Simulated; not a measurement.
## Lattice dynamics of SiC (Moissanite, P6_3mc)

How does SiC (Moissanite, P6_3mc) vibrate, and is this structure a minimum?

Main program and level: unnamed code; DFT LDA, scalar-relativistic, plane waves, PAW.

This is a report of a sequence of runs, with most program output left out.

**1. The starting structure**

The structure is hexagonal, space group P6_3mc (No. 186). The conventional cell has a = 3.076 Å, b = 3.076 Å, c = 5.048 Å, α = 90.00°, β = 90.00°, γ = 120.00°. Nearest to Si lie 4 C at 1.87 to 1.94 Å. Nearest to C lie 4 Si at 1.87 to 1.94 Å. Farther neighbours are not listed.

**2. Coarse relaxation**

A rough relaxation comes first, because large forces or stress need no tight tolerances yet.

Contents of input.yaml:

```yaml
crystal:
  lattice:
    - [3.076, 0.0, 0.0]
    - [-1.538, 2.663894142, 0.0]
    - [0.0, 0.0, 5.048]
  atoms:
    - { symbol: Si, position: [0.3333333333, 0.6666666667, 0.0] }
    - { symbol: Si, position: [0.6666666667, 0.3333333333, 0.5] }
    - { symbol: C, position: [0.3333333333, 0.6666666667, 0.385] }
    - { symbol: C, position: [0.6666666667, 0.3333333333, 0.885] }
kpoints:
  mp_grid: { grid: [9, 9, 4] }
hamiltonian:
  xc: lda
scf:
  occupations: { method: gaussian, width: 0.1 }
output:
  forces: true
  stress: true
  eigenvalues: true
relax:
  adjacent_minimum: "off"
  f_tol: 0.05
  max_steps: 80
  cell: { stress_tol: 0.5 }
```

The run is started by

```sh
$ dft run input.yaml --threads 4 --pin off --max-ram 7168MiB --backend cpu --events-out ev --progress --plain --runs-dir out
```

Elapsed: 6.7 s, on 4 threads of Arm Neoverse N1, shared host; peak memory 0.31 GiB; 20 s of CPU time.

Relaxation path:

```csv
step,energy less that of the first step (eV),largest force component (eV/Å),pressure (GPa),volume (Å³)
1,0.0000,0.7310,-3.98,41.36
2,-0.0297,0.4331,-1.81,40.95
3,-0.0433,0.1633,1.23,40.38
4,-0.0473,0.0019,0.04,40.58
5*,-0.0455,0.0018,-0.03,40.58
```

Relaxation steps marked * repeat the geometry before them on a plane-wave basis chosen anew for their cell, so energy and pressure can jump there.

The run keeps the 12 symmetry operations that it works with, so distortions that break them were not tested.

```csv
"conventional cell, symmetrised",before,after,change
a (Å),3.076,3.057,-0.6 %
b (Å),3.076,3.057,-0.6 %
c (Å),5.048,5.015,-0.6 %
volume (Å³/atom),10.34,10.15,-1.9 %
```

The atoms that moved most (Å, as changes of fractional coordinates times the final cell):

```csv
atom,dx,dy,dz,length
Si2,0.000,0.000,0.023,0.023
C3,0.000,0.000,-0.023,0.023
C4,0.000,0.000,-0.023,0.023
Si1,0.000,0.000,0.023,0.023
```

Final coordinates:

```xyz
4
Lattice="3.0568 0.0000 0.0000 -1.5284 2.6472 0.0000 0.0000 0.0000 5.0152" Properties=species:S:1:pos:R:3 pbc="T T T"
Si    0.0000    1.7648    0.0229
Si    1.5284    0.8824    2.5305
C     0.0000    1.7648    1.9080
C     1.5284    0.8824    4.4156
```

A gap read on the k-mesh alone can miss the band edges.

Numbers from this step:

- pressure: -0.02835 GPa
- gap on the k-mesh: 2.135 eV
- volume per atom: 10.15 Å³
- direct gap on mesh: 3.954 eV

In this step the volume went from 10.34 to 10.15 Å³/atom.

**3. Bringing the structure to rest**

The cell and atoms are relaxed, since residual forces and stress would shift the frequencies.

Contents of input.yaml:

```yaml
crystal:
  lattice:
    - [3.0567655217, 0.0, 0.0]
    - [-1.5283827609, 2.6472365952, 0.0]
    - [0.0, 0.0, 5.0152012557]
  atoms:
    - { symbol: Si, position: [0.3333333333, 0.6666666667, 0.0045614753] }
    - { symbol: Si, position: [0.6666666667, 0.3333333333, 0.5045614753] }
    - { symbol: C, position: [0.3333333333, 0.6666666667, 0.3804385247] }
    - { symbol: C, position: [0.6666666667, 0.3333333333, 0.8804385247] }
kpoints:
  mp_grid: { grid: [9, 9, 6] }
hamiltonian:
  xc: lda
scf:
  occupations: { method: gaussian, width: 0.02 }
output:
  forces: true
  stress: true
  eigenvalues: true
relax:
  adjacent_minimum: "off"
  f_tol: 0.005
  max_steps: 80
  cell: { stress_tol: 0.05 }
```

Run time: 4.7 s. Hardware: 4 threads; peak memory 0.33 GiB; 14 s of CPU time.

Little changed from the start: no atom moved by 0.005 Å and no cell edge by 0.1 %.

This step gave:

| Item | Value |
| --- | --- |
| pressure | -0.01268 GPa |
| gap on the k-mesh | 2.131 eV |
| direct gap on mesh | 3.956 eV |

In this step the volume went from 10.15 to 10.15 Å³/atom.

**4. Relaxing to small forces for the phonons**

Phonons need a cell at rest on their own settings, so the relaxation is repeated with tight tolerances on forces and stress, using the mesh and the filling of the phonon run that follows.

Contents of input.yaml:

```yaml
crystal:
  lattice:
    - [3.056361135, 0.0, 0.0]
    - [-1.5281805675, 2.646886386, 0.0]
    - [0.0, 0.0, 5.0162014915]
  atoms:
    - { symbol: Si, position: [0.3333333333, 0.6666666667, 0.0045969707] }
    - { symbol: Si, position: [0.6666666667, 0.3333333333, 0.5045969707] }
    - { symbol: C, position: [0.3333333333, 0.6666666667, 0.3804030293] }
    - { symbol: C, position: [0.6666666667, 0.3333333333, 0.8804030293] }
kpoints:
  mp_grid: { grid: [9, 9, 6] }
hamiltonian:
  xc: lda
scf:
  occupations: { method: fixed }
output:
  forces: true
  stress: true
  eigenvalues: true
  write_density: true
  write_potential: true
  elf: true
  volumetric_format: npy
relax:
  adjacent_minimum: "off"
  f_tol: 0.001
  max_steps: 60
  cell: { stress_tol: 0.01 }
```

It took 5.1 s on 4 threads; peak memory 0.33 GiB; 15 s of CPU time.

Little changed from the start: no atom moved by 0.005 Å and no cell edge by 0.1 %.

Numbers from this step:

| Property | Result |
| --- | --- |
| pressure | -0.005997 GPa |
| gap on the k-mesh | 2.132 eV |
| volume per atom | 10.14 Å³ |

Valence density in the ac plane at fractional y = 0.333, with atoms of Si and C within 0.2 Å of it. It is the smooth field of the valence electrons, not physical close to the nuclei.

Ten even steps from '_' (0.1 e/Å³) to '@' (1.9 e/Å³):
```
::........::--==**##%%%%##**==--
::........::--++##@@@@@@@@%%++--
::........::--++##@@@@@@@@%%**--
::..____....::==**@@@@@@@@##++--
..________..::--++##@@@@%%**==::
..__________..::==**####**==--..
____________..::--==++++==--::..
______________..::--====--::....
______________..::::------::....
____________......::::::::......
..________..........____........
..................__________....
::........::::::..________....::
::::::::::::::::..________..::::
::::::::::::::::::..____....::::
::::::::::::::::::..........::::
::::::::::::....................
..................________......
..............__________________
____......______________________
________________________________
________________________________
________________________________
....____........................
..............::::::----::::::..
::..........::--==++++++++==--::
```
Columns run along a (3.1 Å), rows up along c (5.0 Å). Atoms in or near the plane, at fractional coordinates: Si at (0.67, 0.50), C at (0.67, 0.88).

Electrostatic potential energy in the ac plane at fractional y = 0.333, with atoms of Si and C within 0.2 Å of it. With pseudopotentials it is smooth inside the atoms' cores, unlike the true potential.

Ten even steps from '0' (-54 eV) to '9' (12 eV):
```
8887888874223689
9888889851000478
9999999740000378
9999999851000379
9999999863112689
9999999987556899
9999999998888999
9999999998888899
9999999887666789
9999998764333578
9999998631001358
8999998520000147
8999997520000147
8999998520000247
9999998742111368
9999999864334678
9999999987667889
9999999998888999
9999999999999999
9999999999999999
9999999999999999
9999999999999999
9988899999999999
9888889999999999
8877889999999999
8877788987667899
```
Columns run along a (3.1 Å; values clipped at the 3rd and 97th percentile), rows up along c (5.0 Å). Atoms in or near the plane, at fractional coordinates: Si at (0.67, 0.50), C at (0.67, 0.88).

ELF in the ac plane at fractional y = 0.333, with atoms of Si and C within 0.2 Å of it. It is the smooth field of the valence electrons, not physical close to the nuclei.

Ten even steps from '0' (0.02) to '9' (0.93):
```
8644589987546899
8644589985113789
8643578873001688
7532467874102678
6321357776556777
4211146788888876
3100125789999976
2100024689999975
2100113578999864
2211223455666543
4433344322222234
6655666421221135
8776777631341257
8877788742221368
8877788752111478
8777778763112578
7666677654223567
6666665543222345
4555544321111223
3455432110000012
2344432100000011
2333322110000111
2222222222222222
4322344555555555
6432457777767777
8633578887777888
```
Columns run along a (3.1 Å), rows up along c (5.0 Å). Atoms in or near the plane, at fractional coordinates: Si at (0.67, 0.50), C at (0.67, 0.88).

The largest force component left is 0.60 meV/Å and the pressure is -0.006 GPa, within the tolerances set. The cell now holds 10.14 Å³/atom.

**5. Zone-centre response**

The zone centre is the only wavevector solved here; it holds the modes that light can see, as far as symmetry allows. The response to a homogeneous field gives the Born charges and the dielectric tensor, and its change with displacement the Raman tensors.

Contents of input.yaml:

```yaml
crystal:
  lattice:
    - [3.0564377509, 0.0, 0.0]
    - [-1.5282188755, 2.6469527374, 0.0]
    - [0.0, 0.0, 5.0158033645]
  atoms:
    - { symbol: Si, position: [0.3333333333, 0.6666666667, 0.0045875659] }
    - { symbol: Si, position: [0.6666666667, 0.3333333333, 0.5045875659] }
    - { symbol: C, position: [0.3333333333, 0.6666666667, 0.3804124341] }
    - { symbol: C, position: [0.6666666667, 0.3333333333, 0.8804124341] }
kpoints:
  mp_grid: { grid: [9, 9, 6] }
hamiltonian:
  xc: lda
scf:
  occupations: { method: fixed }
output:
  eigenvalues: true
phonons:
  method: dfpt
  dielectric: true
  rigid_motions: translations
  raman: true
```

Wall time 4.2 min (4 threads); peak memory 1.5 GiB.

Numbers from this step:

| Property | Result |
| --- | --- |
| sum-rule residual before enforcement | 2.37e-4 eV/Å² |
| miss of the charge sum rule | 0.003780 e |
| estimated error of the dielectric tensor | 0.03347 |
| estimated error of the Born charges | 0.02008 e |
| point group | 6mm |
| highest optical mode at the zone centre (no LO-TO term) | 840.5 cm⁻¹ |
| lowest optical zone-centre mode | 257.9 cm⁻¹ |
| mean high-frequency dielectric constant | 7.010 |
| largest Born charge (third of the trace) | 2.760 e |
| mean static dielectric constant | 10.53 |
| top of the zone-centre spectrum with the field | 972.2 cm⁻¹ |

Without the LO-TO term. Patterns of degenerate modes are one choice out of their space. The modes at Γ (shares of kinetic energy by element, %):

| mode | frequency (cm⁻¹) | symmetry | Si % | C % |
| --- | --- | --- | --- | --- |
| 1 | 0.0 | acoustic | 70 | 30 |
| 2 | 0.0 | acoustic | 70 | 30 |
| 3 | 0.0 | acoustic | 70 | 30 |
| 4 | 257.9 | E2 | 74 | 26 |
| 5 | 257.9 | E2 | 74 | 26 |
| 6 | 599.1 | B1 | 100 | 0 |
| 7 | 767.5 | E2 | 26 | 74 |
| 8 | 767.5 | E2 | 26 | 74 |
| 9 | 770.9 | A1 | 30 | 70 |
| 10 | 801.1 | E1 | 30 | 70 |
| 11 | 801.1 | E1 | 30 | 70 |
| 12 | 840.5 | B1 | 0 | 100 |

Displacements in mode 5 (257.9 cm⁻¹), the largest set to 1:
```
Si1  0.17  1.00  0.00
Si2 -0.17 -1.00  0.00
C3  -0.16 -0.92  0.00
C4   0.16  0.92  0.00
```

Displacements in mode 10 (801.1 cm⁻¹), the largest set to 1:
```
Si1 -0.43  0.05  0.00
Si2 -0.43  0.05  0.00
C3   1.00 -0.11  0.00
C4   1.00 -0.11  0.00
```

Optical modes at the zone centre, without and with the macroscopic field of the longitudinal modes; each column is sorted by frequency, so a row need not hold one and the same mode. Modes with and without the field, by row:

| rank among optical modes | no field (cm⁻¹) | q along (1, 0, 0) (cm⁻¹) | q along (0, 0, 1) (cm⁻¹) |
| --- | --- | --- | --- |
| 1 | 257.9 | 257.9 | 257.9 |
| 2 | 257.9 | 257.9 | 257.9 |
| 3 | 599.1 | 599.1 | 599.1 |
| 4 | 767.5 | 767.5 | 767.5 |
| 5 | 767.5 | 767.5 | 767.5 |
| 6 | 770.9 | 770.9 | 801.1 |
| 7 | 801.1 | 801.1 | 801.1 |
| 8 | 801.1 | 840.5 | 840.5 |
| 9 | 840.5 | 972.2 | 962.8 |

Born charge (rows field, columns displacement) (e), principal values of the symmetric part by kind of site:

| atom | atoms with these values | low | middle | high | mean |
| --- | --- | --- | --- | --- | --- |
| Si1 | 2 | 2.69 | 2.69 | 2.89 | 2.76 |
| C3 | 2 | -2.89 | -2.69 | -2.69 | -2.76 |

In full for Si1:

```
2.69 0.00 0.00
0.00 2.69 0.00
0.00 0.00 2.89
```

High-frequency dielectric tensor:

```
6.89 0.00 0.00
0.00 6.89 0.00
0.00 0.00 7.25
```

Static dielectric tensor (ions relaxed, fixed cell):

```
10.15  0.00  0.00
 0.00 10.15  0.00
 0.00  0.00 11.30
```

Transverse modes. Infrared lines, with heights relative to the strongest:

```csv
position (cm⁻¹),label,relative intensity
258,E2,0.0
599,B1,0.0
768,E2,0.0
771,A1,58
801,E1,100
840,B1,0.0
```

Activity x (w_L - w)^4 (n + 1)/w, 532 nm, 300 K; modes without the macroscopic field alone. Lines of the Raman spectrum (strongest = 100):

```csv
position (cm⁻¹),label,relative intensity
258,E2,1.2
599,B1,0.0
768,E2,34
771,A1,100
801,E1,27
840,B1,0.0
```

Static second-order susceptibility (pm/V), twice the coefficient d of second-harmonic generation. Second order susceptibility, by row:

```
field along      xx      yy    zz      yz      xz  xy
          x       0       0     0       0  -12.27   0
          y       0       0     0  -12.27       0   0
          z  -12.27  -12.27  6.96       0       0   0
```

Before it was imposed, the acoustic sum rule was missed by 2.4e-4 eV/Å² and the charge sum rule by 0.0038 e. Small misses are needed for a sound result but don't prove that mesh and cutoff are converged. The lowest optical mode is real, 258 cm⁻¹.

**6. Another isotope, element C, natural mass 12.011 amu**

An isotope changes the mass and not the force constants, so no new electronic calculation is needed; the shifts show which modes move this element.

The same force constants with the mass of C changed from 12.011 to 13.003 u (phonopy, no LO-TO term). Both lists are sorted by frequency; levels can cross, so a row need not hold one and the same mode. Modes under 3 cm⁻¹ are left out. Isotope shifts, by row:

| q | rank | natural mass (cm⁻¹) | changed mass (cm⁻¹) |
| --- | --- | --- | --- |
| 0 0 0 | 4 | 257.9 | 255.1 |
| 0 0 0 | 5 | 257.9 | 255.1 |
| 0 0 0 | 6 | 599.1 | 599.1 |
| 0 0 0 | 7 | 767.5 | 745.7 |
| 0 0 0 | 8 | 767.5 | 745.7 |
| 0 0 0 | 9 | 770.9 | 750 |
| 0 0 0 | 10 | 801.1 | 779.4 |
| 0 0 0 | 11 | 801.1 | 779.4 |
| 0 0 0 | 12 | 840.5 | 807.8 |

A mode of this element alone would shift by -3.89 %. The highest zone-centre frequency without the field goes from 840.5 to 807.8 cm⁻¹ (-3.9 %). The product of the frequency ratios over all optical modes at Γ is 0.817; the product rule, (m/m′)^(3k/2) (M′/M)^(3/2) with k = 2 such atoms and M the mass of the cell, gives 0.818.

**7. Another isotope, element Si, natural mass 28.085 amu**

The same for Si, from 28.09 to 29.97 u.

A mode of this element alone would shift by -3.20 %. The highest zone-centre frequency without the field goes from 840.5 to 840.5 cm⁻¹ (-0.0 %). The product of the frequency ratios over all optical modes at Γ is 0.881; the product rule, (m/m′)^(3k/2) (M′/M)^(3/2) with k = 2 such atoms and M the mass of the cell, gives 0.881.

**8. Outcome**

```
space group after relaxation (within 0.01 Å)            : P6_3mc
volume per atom                                         : 10.1 Å³
gap on the k-mesh                                       : 2.13 eV
highest optical mode at the zone centre (no LO-TO term) : 841 cm⁻¹
top of the zone-centre spectrum with the field          : 972 cm⁻¹
lowest optical zone-centre mode                         : 258 cm⁻¹
mean high-frequency dielectric constant                 : 7.01
mean static dielectric constant                         : 10.5
largest Born charge (third of the trace)                : 2.76 e
imaginary modes at Γ (the only wavevector solved)       : none
```

In words: The structure is stable against zone-centre distortions, since no mode there is imaginary; runs at other wavevectors are not part of this account. Without the field, the optical modes at Γ span 258 to 841 cm⁻¹. The dispersion is not part of this account. The highest mode in this list at Γ, 840.5 cm⁻¹, is mostly motion of C (100 % of the kinetic energy). With the macroscopic field of the longitudinal modes the top of the zone-centre spectrum lies at 972 cm⁻¹, against 841 cm⁻¹ without it. Lattice motion raises the mean dielectric constant from 7.010 to 10.53. The strongest infrared line is at 801 cm⁻¹. Averaged over orientations, the strongest Raman line at 532 nm and 300 K is at 771 cm⁻¹, among the modes without the field; their longitudinal partners can be Raman active too. The tensors are the static, non-resonant ones, while 532 nm light (2.33 eV) lies above the computed gap. These are harmonic frequencies at zero temperature: anharmonic shifts, linewidths and thermal expansion are left out.

[Logs are printed without paths, hosts, clocks, repeated set-up lines and the standing remarks that a program may print on its own settings, such as how far it seeks lower states.]

[Hosts, paths, dates, database ids (printed as entryN), source tags and the programs' standing remarks are cut or masked in the printed files.]
